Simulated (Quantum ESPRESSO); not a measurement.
# AlN (P6_3mc): modes at Γ and the response to a field, part 2 of 3

Which modes does AlN (P6_3mc) have at the zone centre?

Quantum ESPRESSO 7.5; DFT LDA, scalar-relativistic, plane waves, PseudoDojo norm-conserving pseudopotentials.

So far. Step 2 (A probe with smearing): A gap of 4.3 eV opens on this mesh, so the crystal is taken as an insulator; the start stands at -5.9 GPa. Step 4 (Ground state): The cell stands at 0.013 GPa, close enough for phonons. The relaxed cell has a = 3.082, c = 4.933 Å (conventional setting).

The database entry behind the starting cell differs from later determinations by our own check (inner coordinate u about 0.002 short), so it need not match the best structure at ambient conditions.

**5. Linear response at Γ**

At q = 0 one unit cell holds all displacements; symmetry groups them into irreducible representations that are solved one by one. The response to a field gives ε∞ and the Born charges, which polar modes need.

ph.in

```
phonons
 &inputph
    prefix='x',
    outdir='./tmp',
    fildyn='g.dyn',
    tr2_ph=1.0d-18,
    epsil=.true.,
 /
0.000000000000 0.000000000000 0.000000000000
```

On the command line:

```bash
> OMP_NUM_THREADS=1 mpirun -n 4 ph.x -nk 4 -in ph.in > ph.out
```

The program printed:

```text
[banners, grids, parts of the stress and lines that vanish by symmetry left out]
[banner, memory and clock lines left out]
Program PHONON v.7.5

     ./tmp/x.save/

     IMPORTANT: XC functional enforced from input :
     Exchange-correlation= PW
                           (   1   4   0   0   0   0   0)
     Any further DFT definition will be discarded
     Please, verify this is what you really want

     G-vector sticks info

     Reading collected, re-writing distributed wavefunctions in ./tmp/

     Number and degeneracy of irreps per q-point
       N         xq(1)         xq(2)         xq(3)   N irreps
       1   0.000000000   0.000000000   0.000000000       8
        1   1   1   1   2   2   2   2

     Calculation of q =    0.0000000   0.0000000   0.0000000

     phonons

     bravais-lattice index     =            4
     lattice parameter (alat)  =       5.8242  a.u.
     unit-cell volume          =     273.8659 (a.u.)^3
     number of atoms/cell      =            4
     number of atomic types    =            2
     kinetic-energy cut-off    =      84.0000  Ry
     charge density cut-off    =     336.0000  Ry
     convergence threshold     =      1.0E-18
     beta                      =       0.7000
     number of iterations used =            4
     Exchange-correlation= PW
                           (   1   4   0   0   0   0   0)

     celldm(1)=    5.82420  celldm(2)=    0.00000  celldm(3)=    1.60066
     celldm(4)=    0.00000  celldm(5)=    0.00000  celldm(6)=    0.00000

     crystal axes: (cart. coord. in units of alat)
               a(1) = (  1.0000  0.0000  0.0000 )
               a(2) = ( -0.5000  0.8660  0.0000 )
               a(3) = (  0.0000  0.0000  1.6007 )

     reciprocal axes: (cart. coord. in units 2 pi/alat)
               b(1) = (  1.0000  0.5774 -0.0000 )
               b(2) = (  0.0000  1.1547  0.0000 )
               b(3) = (  0.0000 -0.0000  0.6247 )

     Atoms inside the unit cell:

     Cartesian axes

     site n.  atom      mass           positions (alat units)
        1  Al     26.9815   tau(    1) = (   -0.00000    0.57735   -0.00156  )
        2  Al     26.9815   tau(    2) = (    0.50000    0.28868    0.79877  )
        3  N      14.0070   tau(    3) = (   -0.00000    0.57735    0.60981  )
        4  N      14.0070   tau(    4) = (    0.50000    0.28868    1.41014  )

     Computing dynamical matrix for
                    q = (   0.0000000   0.0000000   0.0000000 )

     13 Sym.Ops. (with q -> -q+G )

     G cutoff =  288.7036  (  28315 G-vectors)     FFT grid: ( 36, 36, 60)
     number of k points=    36
                       cart. coord. in units 2pi/alat
        k(    1) = (   0.0000000   0.0000000   0.0000000), wk =   0.0061728
        k(    2) = (   0.0000000   0.0000000   0.1561859), wk =   0.0123457
        k(    3) = (   0.0000000   0.0000000  -0.3123717), wk =   0.0061728
        [... further k-points left out ...]

     PseudoPot. # 1 for Al read from file:
     ./pseudo/Al.upf
     Pseudo is Norm-conserving + core correction, Zval =  3.0
     Using radial grid of 1854 points,  6 beta functions with:
                l(1) =   0
                l(2) =   0
                l(3) =   1
                l(4) =   1
                l(5) =   2
                l(6) =   2

     PseudoPot. # 2 for N  read from file:
     ./pseudo/N.upf
     Pseudo is Norm-conserving + core correction, Zval =  5.0
     Using radial grid of 1058 points,  4 beta functions with:
                l(1) =   0
                l(2) =   0
                l(3) =   1
                l(4) =   1

     Mode symmetry, C_6v (6mm)  point group:

     Electric field:
     Dielectric constant
     Born effective charges as d Force / d E

     Atomic displacements:
     There are    8 irreducible representations

     Representation     1      1 modes -  To be done

     Representation     2      1 modes -  To be done

     Representation     3      1 modes -  To be done

     Representation     4      1 modes -  To be done

     Representation     5      2 modes -  To be done

     Representation     6      2 modes -  To be done

     Representation     7      2 modes -  To be done

     Representation     8      2 modes -  To be done

     Alpha used in Ewald sum =   2.8000

     Electric Fields Calculation

      iter #   1   av.it.:   7.3
      thresh= 1.000E-02 alpha_mix =  0.700 |ddv_scf|^2 =  4.197E-08

      iter #   2   av.it.:  12.9
      thresh= 2.049E-05 alpha_mix =  0.700 |ddv_scf|^2 =  5.261E-10

      iter #   3   av.it.:  13.2
      thresh= 2.294E-06 alpha_mix =  0.700 |ddv_scf|^2 =  1.742E-10

      iter #   4   av.it.:  12.3
      thresh= 1.320E-06 alpha_mix =  0.700 |ddv_scf|^2 =  1.966E-11

      iter #   5   av.it.:  12.6
      thresh= 4.434E-07 alpha_mix =  0.700 |ddv_scf|^2 =  9.457E-14

      iter #   6   av.it.:  12.4
      thresh= 3.075E-08 alpha_mix =  0.700 |ddv_scf|^2 =  4.399E-16

      iter #   7   av.it.:  12.7
      thresh= 2.097E-09 alpha_mix =  0.700 |ddv_scf|^2 =  1.001E-17

      iter #   8   av.it.:  12.8
      thresh= 3.163E-10 alpha_mix =  0.700 |ddv_scf|^2 =  3.490E-20

     End of electric fields calculation

          Dielectric constant in cartesian axis

          (       4.347007689       0.000000000       0.000000000 )
          (      -0.000000000       4.347007689       0.000000000 )
          (       0.000000000      -0.000000000       4.562034607 )

          Effective charges (d Force / dE) in cartesian axis without acoustic sum rule applied (asr)

           atom    1  Al    Mean Z*:        2.56237
      Ex  (        2.50837       -0.00000        0.00000 )
      Ey  (        0.00000        2.50837        0.00000 )
      Ez  (        0.00000       -0.00000        2.67036 )
           atom    2  Al    Mean Z*:        2.56237
      Ex  (        2.50837        0.00000        0.00000 )
      Ey  (        0.00000        2.50837        0.00000 )
      Ez  (       -0.00000       -0.00000        2.67036 )
           atom    3  N     Mean Z*:       -2.56193
      Ex  (       -2.50837        0.00000       -0.00000 )
      Ey  (        0.00000       -2.50837       -0.00000 )
      Ez  (        0.00000        0.00000       -2.66904 )
           atom    4  N     Mean Z*:       -2.56193
      Ex  (       -2.50837        0.00000        0.00000 )
      Ey  (        0.00000       -2.50837        0.00000 )
      Ez  (        0.00000        0.00000       -2.66904 )

          Effective charges Sum: Mean:        0.00088
              0.00000        0.00000       -0.00000
              0.00000        0.00000        0.00000
             -0.00000        0.00000        0.00264

          Effective charges (d Force / dE) in cartesian axis with asr applied:
           atom    1  Al    Mean Z*:        2.56215
      E*x (        2.50837       -0.00000        0.00000 )
      E*y (       -0.00000        2.50837       -0.00000 )
      E*z (        0.00000       -0.00000        2.66970 )
           atom    2  Al    Mean Z*:        2.56215
      E*x (        2.50837       -0.00000        0.00000 )
      E*y (       -0.00000        2.50837       -0.00000 )
      E*z (       -0.00000       -0.00000        2.66970 )
           atom    3  N     Mean Z*:       -2.56215
      E*x (       -2.50837        0.00000       -0.00000 )
      E*y (        0.00000       -2.50837       -0.00000 )
      E*z (        0.00000        0.00000       -2.66970 )
           atom    4  N     Mean Z*:       -2.56215
      E*x (       -2.50837        0.00000        0.00000 )
      E*y (        0.00000       -2.50837        0.00000 )
      E*z (        0.00000        0.00000       -2.66970 )

     Representation #   1 mode #   1

     Self-consistent Calculation

      iter #   1   av.it.:   7.2
      thresh= 1.000E-02 alpha_mix =  0.700 |ddv_scf|^2 =  1.475E-06

      iter #   2   av.it.:  11.4
      thresh= 1.215E-04 alpha_mix =  0.700 |ddv_scf|^2 =  1.289E-08

      iter #   3   av.it.:  11.7
      thresh= 1.135E-05 alpha_mix =  0.700 |ddv_scf|^2 =  2.701E-10

      iter #   4   av.it.:  12.1
      thresh= 1.643E-06 alpha_mix =  0.700 |ddv_scf|^2 =  6.936E-11

      iter #   5   av.it.:  11.4
      thresh= 8.329E-07 alpha_mix =  0.700 |ddv_scf|^2 =  8.165E-13

      iter #   6   av.it.:  11.6
      thresh= 9.036E-08 alpha_mix =  0.700 |ddv_scf|^2 =  1.825E-15

[...]
End of self-consistent calculation

     Convergence has been achieved

     Representation #   2 mode #   2

     Self-consistent Calculation

[...]
End of self-consistent calculation

     Convergence has been achieved

     Representation #   3 mode #   3

     Self-consistent Calculation

[...]
End of self-consistent calculation

     Convergence has been achieved

     Representation #   4 mode #   4

     Self-consistent Calculation

[...]
End of self-consistent calculation

     Convergence has been achieved

     Representation #   5 modes #   5   6

     Self-consistent Calculation

[...]
End of self-consistent calculation

     Convergence has been achieved

     Representation #   6 modes #   7   8

     Self-consistent Calculation

[...]
End of self-consistent calculation

     Convergence has been achieved

     Representation #   7 modes #   9  10

     Self-consistent Calculation

[...]
End of self-consistent calculation

     Convergence has been achieved

     Representation #   8 modes #  11  12

     Self-consistent Calculation

      iter #   1   av.it.:   7.4
      thresh= 1.000E-02 alpha_mix =  0.700 |ddv_scf|^2 =  4.803E-07

      iter #   2   av.it.:  12.6
      thresh= 6.930E-05 alpha_mix =  0.700 |ddv_scf|^2 =  6.865E-09

      iter #   3   av.it.:  12.6
      thresh= 8.286E-06 alpha_mix =  0.700 |ddv_scf|^2 =  5.473E-11

      iter #   4   av.it.:  12.5
      thresh= 7.398E-07 alpha_mix =  0.700 |ddv_scf|^2 =  4.838E-13

      iter #   5   av.it.:  12.3
      thresh= 6.955E-08 alpha_mix =  0.700 |ddv_scf|^2 =  2.724E-15

      iter #   6   av.it.:  12.4
      thresh= 5.219E-09 alpha_mix =  0.700 |ddv_scf|^2 =  1.408E-17

      iter #   7   av.it.:  12.5
      thresh= 3.752E-10 alpha_mix =  0.700 |ddv_scf|^2 =  4.050E-19

     End of self-consistent calculation

     Convergence has been achieved

     Number of q in the star =    1
     List of q in the star:
          1   0.000000000   0.000000000   0.000000000

          Dielectric constant in cartesian axis

          (       4.347007689       0.000000000       0.000000000 )
          (      -0.000000000       4.347007689       0.000000000 )
          (       0.000000000      -0.000000000       4.562034607 )

          Effective charges (d Force / dE) in cartesian axis without acoustic sum rule applied (asr)

           atom    1  Al    Mean Z*:        2.56237
      Ex  (        2.50837       -0.00000        0.00000 )
      Ey  (        0.00000        2.50837        0.00000 )
      Ez  (        0.00000       -0.00000        2.67036 )
           atom    2  Al    Mean Z*:        2.56237
      Ex  (        2.50837        0.00000        0.00000 )
      Ey  (        0.00000        2.50837        0.00000 )
      Ez  (       -0.00000       -0.00000        2.67036 )
           atom    3  N     Mean Z*:       -2.56193
      Ex  (       -2.50837        0.00000       -0.00000 )
      Ey  (        0.00000       -2.50837       -0.00000 )
      Ez  (        0.00000        0.00000       -2.66904 )
           atom    4  N     Mean Z*:       -2.56193
      Ex  (       -2.50837        0.00000        0.00000 )
      Ey  (        0.00000       -2.50837        0.00000 )
      Ez  (        0.00000        0.00000       -2.66904 )

          Effective charges Sum: Mean:        0.00088
              0.00000        0.00000       -0.00000
              0.00000        0.00000        0.00000
             -0.00000        0.00000        0.00264

          Effective charges (d Force / dE) in cartesian axis with asr applied:
           atom    1  Al    Mean Z*:        2.56215
      E*x (        2.50837       -0.00000        0.00000 )
      E*y (       -0.00000        2.50837       -0.00000 )
      E*z (        0.00000       -0.00000        2.66970 )
           atom    2  Al    Mean Z*:        2.56215
      E*x (        2.50837       -0.00000        0.00000 )
      E*y (       -0.00000        2.50837       -0.00000 )
      E*z (       -0.00000       -0.00000        2.66970 )
           atom    3  N     Mean Z*:       -2.56215
      E*x (       -2.50837        0.00000       -0.00000 )
      E*y (        0.00000       -2.50837       -0.00000 )
      E*z (        0.00000        0.00000       -2.66970 )
           atom    4  N     Mean Z*:       -2.56215
      E*x (       -2.50837        0.00000        0.00000 )
      E*y (        0.00000       -2.50837        0.00000 )
      E*z (        0.00000        0.00000       -2.66970 )

     Diagonalizing the dynamical matrix

     q = (    0.000000000   0.000000000   0.000000000 )

 **************************************************************************
     freq (    1) =       0.026000 [THz] =       0.867277 [cm-1]
     freq (    2) =       0.027723 [THz] =       0.924755 [cm-1]
     freq (    3) =       0.027723 [THz] =       0.924755 [cm-1]
     freq (    4) =       7.242362 [THz] =     241.579204 [cm-1]
     freq (    5) =       7.242362 [THz] =     241.579204 [cm-1]
     freq (    6) =      16.634428 [THz] =     554.864808 [cm-1]
     freq (    7) =      18.748471 [THz] =     625.381681 [cm-1]
     freq (    8) =      20.171861 [THz] =     672.860854 [cm-1]
     freq (    9) =      20.171861 [THz] =     672.860854 [cm-1]
     freq (   10) =      20.491883 [THz] =     683.535633 [cm-1]
     freq (   11) =      20.491883 [THz] =     683.535633 [cm-1]
     freq (   12) =      22.061573 [THz] =     735.894863 [cm-1]
 **************************************************************************

     Mode symmetry, C_6v (6mm)  point group:

     freq (   1-   1) =          0.9  [cm-1]   --> A_1             I+R
     freq (   2-   3) =          0.9  [cm-1]   --> E_1             I+R
     freq (   4-   5) =        241.6  [cm-1]   --> E_2             R
     freq (   6-   6) =        554.9  [cm-1]   --> B_1
     freq (   7-   7) =        625.4  [cm-1]   --> A_1             I+R
     freq (   8-   9) =        672.9  [cm-1]   --> E_2             R
     freq (  10-  11) =        683.5  [cm-1]   --> E_1             I+R
     freq (  12-  12) =        735.9  [cm-1]   --> B_1
```

Wall time 3.3 min (4 MPI ranks of Arm Neoverse V1, shared host).

Numbers from this step:

| Property | Result |
| --- | --- |
| miss of the charge sum rule | 0.002640 e |
| largest acoustic frequency at the zone centre before the sum rule | 0.92 cm⁻¹ |
| highest optical zone-centre mode (no LO-TO term) | 735.9 cm⁻¹ |
| lowest optical zone-centre mode | 241.6 cm⁻¹ |
| mean high-frequency dielectric constant | 4.419 |
| largest Born charge in size (third of the trace) | 2.562 e |

Born charge (rows field, columns displacement), before the sum rule (e), principal values of the symmetric part by kind of site:

| atom | atoms with these values | low | middle | high | mean |
| --- | --- | --- | --- | --- | --- |
| Al1 | 2 | 2.51 | 2.51 | 2.67 | 2.56 |
| N3 | 2 | -2.67 | -2.51 | -2.51 | -2.56 |

In full for Al1:

```
2.51 0.00 0.00
0.00 2.51 0.00
0.00 0.00 2.67
```

High-frequency dielectric tensor:

```
4.35 0.00 0.00
0.00 4.35 0.00
0.00 0.00 4.56
```

The acoustic modes at Γ come out as far as 0.9 cm⁻¹ from zero, where they should vanish, a small numerical error; the Born charges miss their sum rule by 0.0026 e, which is good.

**6. Modes with the sum rule**

A rigid shift of the crystal must cost nothing, but grids and finite bases break this; the acoustic sum rule is imposed before the matrix is diagonalised again. With Born charges the intensities follow, and the static dielectric tensor.

dynmat.in

```
 &input
    fildyn='g.dyn',
    asr='crystal',
    fileig='dynmat.eig',
    lperm=.true.,
 /
```

On the command line:

```bash
> dynmat.x -in dynmat.in > dynmat.out
```

The program printed:

```text
[banner, memory and clock lines left out]
Program DYNMAT v.7.5

     Reading Dynamical Matrix from file g.dyn
     ...Force constants read
     ...epsilon and Z* read
     Acoustic Sum Rule: || Z*(ASR) - Z*(orig)|| =    1.318078E-03
     Acoustic Sum Rule: ||dyn(ASR) - dyn(orig)||=    4.028632E-06
     A direction for q was not specified:TO-LO splitting will be absent

     Polarizability (A^3 units)
     multiply by 0.467386 for Clausius-Mossotti correction
        10.809068   -0.000000    0.000000
         0.000000   10.809068   -0.000000
         0.000000    0.000000   11.503492

     IR activities are in (D/A)^2/amu units

# mode   [cm-1]    [THz]      IR
    1     -0.00   -0.0000    0.0000
    2     -0.00   -0.0000    0.0000
    3      0.00    0.0000    0.0000
    4    241.58    7.2424    0.0000
    5    241.58    7.2424    0.0000
    6    554.86   16.6344    0.0000
    7    625.38   18.7485   35.6677
    8    672.86   20.1719    0.0000
    9    672.86   20.1719    0.0000
   10    683.54   20.4919   31.4871
   11    683.54   20.4919   31.4871
   12    735.89   22.0616    0.0000

Electronic dielectric permittivity tensor (relative, adimensional)
         4.347008   -0.000000    0.000000
         0.000000    4.347008   -0.000000
         0.000000    0.000000    4.562035

 ... with zone-center polar mode contributions
         7.888795    0.000000    0.000000
         0.000000    7.888795   -0.000000
         0.000000   -0.000000    9.354916

[end of the log left out, with the tail of the file of modes that dynmat.x writes under the same name]
```

The job ended after 0.47 s (1 thread).

Read from the output:

```yaml
mean_static_dielectric_constant: 8.377
```

Unit eigenvectors of the mass-weighted matrix after the sum rule; no LO-TO term. The modes at Γ (shares of kinetic energy by element, %):

| mode | frequency (cm⁻¹) | symmetry | Al % | N % |
| --- | --- | --- | --- | --- |
| 1 | 0.0 | acoustic | 66 | 34 |
| 2 | 0.0 | acoustic | 66 | 34 |
| 3 | 0.0 | acoustic | 66 | 34 |
| 4 | 241.6 | E2 | 71 | 29 |
| 5 | 241.6 | E2 | 71 | 29 |
| 6 | 554.9 | B1 | 100 | 0 |
| 7 | 625.4 | A1 | 34 | 66 |
| 8 | 672.9 | E2 | 29 | 71 |
| 9 | 672.9 | E2 | 29 | 71 |
| 10 | 683.5 | E1 | 34 | 66 |
| 11 | 683.5 | E1 | 34 | 66 |
| 12 | 735.9 | B1 | 0 | 100 |

Displacements in mode 4 (241.6 cm⁻¹), the largest set to 1:
```
Al1  0.06  1.00  0.00
Al2 -0.06 -1.00  0.00
N3  -0.05 -0.89  0.00
N4   0.05  0.89  0.00
```

Displacements in mode 11 (683.5 cm⁻¹), the largest set to 1:
```
Al1  0.01 -0.52  0.00
Al2  0.01 -0.52  0.00
N3  -0.03  1.00  0.00
N4  -0.03  1.00  0.00
```

Degenerate modes summed, no LO-TO term. Lines of the infrared spectrum (strongest = 100):

| position (cm⁻¹) | lines merged | label | IR intensity, relative |
| --- | --- | --- | --- |
| 242 | 2 | E2 | 0.0 |
| 555 | 1 | B1 | 0.0 |
| 625 | 1 | A1 | 57 |
| 673 | 2 | E2 | 0.0 |
| 684 | 2 | E1 | 100 |
| 736 | 1 | B1 | 0.0 |

Static dielectric tensor (ions relaxed, fixed cell):

```
7.89 0.00 0.00
0.00 7.89 0.00
0.00 0.00 9.35
```

The rule moves no optical mode by more than 0.1 cm⁻¹.

[end of part 2 of 3]

[Host names and launcher messages were left out of these logs when they were recorded.]

[Logs are printed without paths, hosts, clocks, repeated set-up lines and the standing remarks that a program may print on its own settings, such as how far it seeks lower states.]

[Hosts, paths, dates, database ids (printed as entryN), source tags and the programs' standing remarks are cut or masked in the printed files.]
